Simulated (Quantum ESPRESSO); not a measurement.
**Wannier-interpolated electron–phonon scattering in V (Im-3m)**

How strongly do phonons scatter the electrons of V (Im-3m), and how dense must the meshes be?

Calculated with Quantum ESPRESSO 7.5; DFT LDA, scalar-relativistic, plane waves, PseudoDojo 0.4.1 norm-conserving pseudopotentials.

**Measured values to reproduce.**

For V (bulk crystal), “Assembling the puzzle of superconducting elements: A Review” (2005, arxiv:cond-mat/0410302) quotes earlier work: superconducting transition temperature (bulk, normal pressure) 5.4 K.

## (1) The starting structure

It takes space group Im-3m (No. 229, cubic). The conventional cell has a = 3.029 Å, b = 3.029 Å, c = 3.029 Å, α = 90.00°, β = 90.00°, γ = 90.00°. V has 8 V at 2.62 Å nearest.

Structure file:

```cif
data_structure
_symmetry_space_group_name_H-M 'P 1'
_symmetry_Int_Tables_number 1
_cell_length_a 2.6229
_cell_length_b 2.6229
_cell_length_c 2.6229
_cell_angle_alpha 109.471
_cell_angle_beta 109.471
_cell_angle_gamma 109.471
_cell_volume 13.89
loop_
_atom_site_label
_atom_site_type_symbol
_atom_site_fract_x
_atom_site_fract_y
_atom_site_fract_z
_atom_site_occupancy
V1 V 0.00000 0.00000 0.00000 1
```

## (2) Relaxation

The cell is relaxed under the functional used for all that follows.

The input, relax.in:

```
&CONTROL
  calculation   = 'vc-relax'
  prefix        = 'x'
  outdir        = './tmp'
  pseudo_dir    = './pseudo'
  tprnfor       = .true.
  tstress       = .true.
  etot_conv_thr = 1.0d-05
  forc_conv_thr = 4.0d-04
/
&SYSTEM
  ibrav       = 0
  nat         = 1
  ntyp        = 1
  ecutwfc     = 84.0
  occupations = 'smearing'
  smearing    = 'mv'
  degauss     = 0.02
/
&ELECTRONS
  conv_thr = 1.0d-11
/
&IONS
/
&CELL
  press_conv_thr = 0.4
/
ATOMIC_SPECIES
 V      50.9415  V.upf
CELL_PARAMETERS angstrom
    -1.514350000    1.514350000    1.514350000
     1.514350000   -1.514350000    1.514350000
     1.514350000    1.514350000   -1.514350000
ATOMIC_POSITIONS crystal
 V      0.000000000   0.000000000   0.000000000
K_POINTS automatic
 12 12 12 0 0 0
```

Command:

```console
OMP_NUM_THREADS=1 mpirun -n 16 pw.x -nk 16 -in relax.in > relax.out
```

The program printed:

```text
Program PWSCF v.7.5

     This program is part of the open-source Quantum ESPRESSO suite
     for quantum simulation of materials; please cite
         "P. Giannozzi et al., J. Phys.:Condens. Matter 21 395502 (2009);
         "P. Giannozzi et al., J. Phys.:Condens. Matter 29 465901 (2017);
         "P. Giannozzi et al., J. Chem. Phys. 152 154105 (2020);
     in publications or presentations arising from this work. More details at

     Message from routine setup:
     using ibrav=0 with symmetry is DISCOURAGED, use correct ibrav instead

     G-vector sticks info
     --------------------
     sticks:   dense  smooth     PW     G-vecs:    dense   smooth      PW
     Sum         623     623    221                 9861     9861    2123

     Using Slab Decomposition

     bravais-lattice index     =            0
     lattice parameter (alat)  =       4.9566  a.u.
     unit-cell volume          =      93.7423 (a.u.)^3
     number of atoms/cell      =            1
     number of atomic types    =            1
     number of electrons       =        13.00
     number of Kohn-Sham states=           11
     kinetic-energy cutoff     =      84.0000  Ry
     charge density cutoff     =     336.0000  Ry
     scf convergence threshold =      1.0E-11
     mixing beta               =       0.7000
     number of iterations used =            8  plain     mixing
     energy convergence thresh.=      1.0E-05
     force convergence thresh. =      4.0E-04
     press convergence thresh. =      4.0E-01
     Exchange-correlation= SLA  PW   NOGX NOGC
                           (   1   4   0   0   0   0   0)
     nstep                     =           50

     celldm(1)=   4.956621  celldm(2)=   0.000000  celldm(3)=   0.000000
     celldm(4)=   0.000000  celldm(5)=   0.000000  celldm(6)=   0.000000

     crystal axes: (cart. coord. in units of alat)
               a(1) = (  -0.577350   0.577350   0.577350 )
               a(2) = (   0.577350  -0.577350   0.577350 )
               a(3) = (   0.577350   0.577350  -0.577350 )
[...]
number of Kohn-Sham states=           11
     number of k points=    72  Marzari-Vanderbilt smearing, width (Ry)=  0.0200
     estimated scf accuracy    <       0.06232822 Ry
     estimated scf accuracy    <       0.04762195 Ry
     estimated scf accuracy    <       0.00005893 Ry
     estimated scf accuracy    <       0.00002383 Ry
     estimated scf accuracy    <       0.00001145 Ry
     estimated scf accuracy    <       0.00000057 Ry
     estimated scf accuracy    <          4.4E-09 Ry
     estimated scf accuracy    <          3.9E-09 Ry
     estimated scf accuracy    <          5.0E-10 Ry
     estimated scf accuracy    <          1.8E-11 Ry
     estimated scf accuracy    <       0.00000001 Ry
     estimated scf accuracy    <          8.3E-10 Ry
     estimated scf accuracy    <          2.6E-13 Ry
     estimated scf accuracy    <          2.2E-12 Ry
     estimated scf accuracy    <          1.4E-13 Ry
     the Fermi energy is    17.8300 ev
!    total energy              =    -147.52341869 Ry
     estimated scf accuracy    <          1.5E-16 Ry
     convergence has been achieved in  13 iterations
          total   stress  (Ry/bohr**3)                   (kbar)     P=       -0.17
   JOB DONE.
```

Wall time 5.8 s (16 MPI ranks of Arm Neoverse V2, shared host).

This run has no spin polarisation, although V can carry a moment.

This step gave:

* free energy: -2007.1584 eV
* pressure: -0.017 GPa
* volume per atom: 12.51 Å³/atom

The volume ends at 12.51 Å³ an atom, -9.9 % from the start.

## (3) Ground state

Linear response needs a tightly converged ground state.

The input, scf.in:

```
&CONTROL
  calculation = 'scf'
  prefix      = 'x'
  outdir      = './tmp'
  pseudo_dir  = './pseudo'
  tprnfor     = .true.
  tstress     = .true.
/
&SYSTEM
  ibrav       = 0
  nat         = 1
  ntyp        = 1
  ecutwfc     = 84.0
  occupations = 'smearing'
  smearing    = 'mv'
  degauss     = 0.02
/
&ELECTRONS
  conv_thr = 1.0d-12
/
ATOMIC_SPECIES
 V      50.9415  V.upf
CELL_PARAMETERS angstrom
    -1.462510600    1.462510600    1.462510600
     1.462510600   -1.462510600    1.462510600
     1.462510600    1.462510600   -1.462510600
ATOMIC_POSITIONS crystal
 V      0.000000000   0.000000000   0.000000000
K_POINTS automatic
 12 12 12 0 0 0
```

Command:

```console
OMP_NUM_THREADS=1 mpirun -n 16 pw.x -nk 16 -in scf.in > scf.out
```

The program printed:

```text
[banner, memory and clock lines left out]
[...]
number of Kohn-Sham states=           11
     number of k points=    72  Marzari-Vanderbilt smearing, width (Ry)=  0.0200
     estimated scf accuracy    <       0.05361447 Ry
     estimated scf accuracy    <       0.02948896 Ry
     estimated scf accuracy    <       0.00005413 Ry
     estimated scf accuracy    <       0.00001760 Ry
     estimated scf accuracy    <       0.00000857 Ry
     estimated scf accuracy    <       0.00000035 Ry
     estimated scf accuracy    <          8.5E-10 Ry
     estimated scf accuracy    <          3.6E-09 Ry
     estimated scf accuracy    <          3.5E-10 Ry
     the Fermi energy is    17.8300 ev
!    total energy              =    -147.52341869 Ry
     estimated scf accuracy    <          3.1E-14 Ry
     convergence has been achieved in  10 iterations
          total   stress  (Ry/bohr**3)                   (kbar)     P=       -0.18
```

Elapsed: 1.8 s, on 16 MPI ranks.

Numbers from this step:

```yaml
fermi_energy: 17.83 eV
pressure: -0.018 GPa
```

The Fermi level lies at 17.83 eV and the pressure is -0.018 GPa.

(Continued in part 2 of 4.)

[The logs of pw.x and epw.x are selected lines.]

[Logs are printed without paths, hosts, clocks, repeated set-up lines and the standing remarks that a program may print on its own settings, such as how far it seeks lower states.]

[Hosts, paths, dates, database ids (printed as entryN), source tags and the programs' standing remarks are cut or masked in the printed files.]
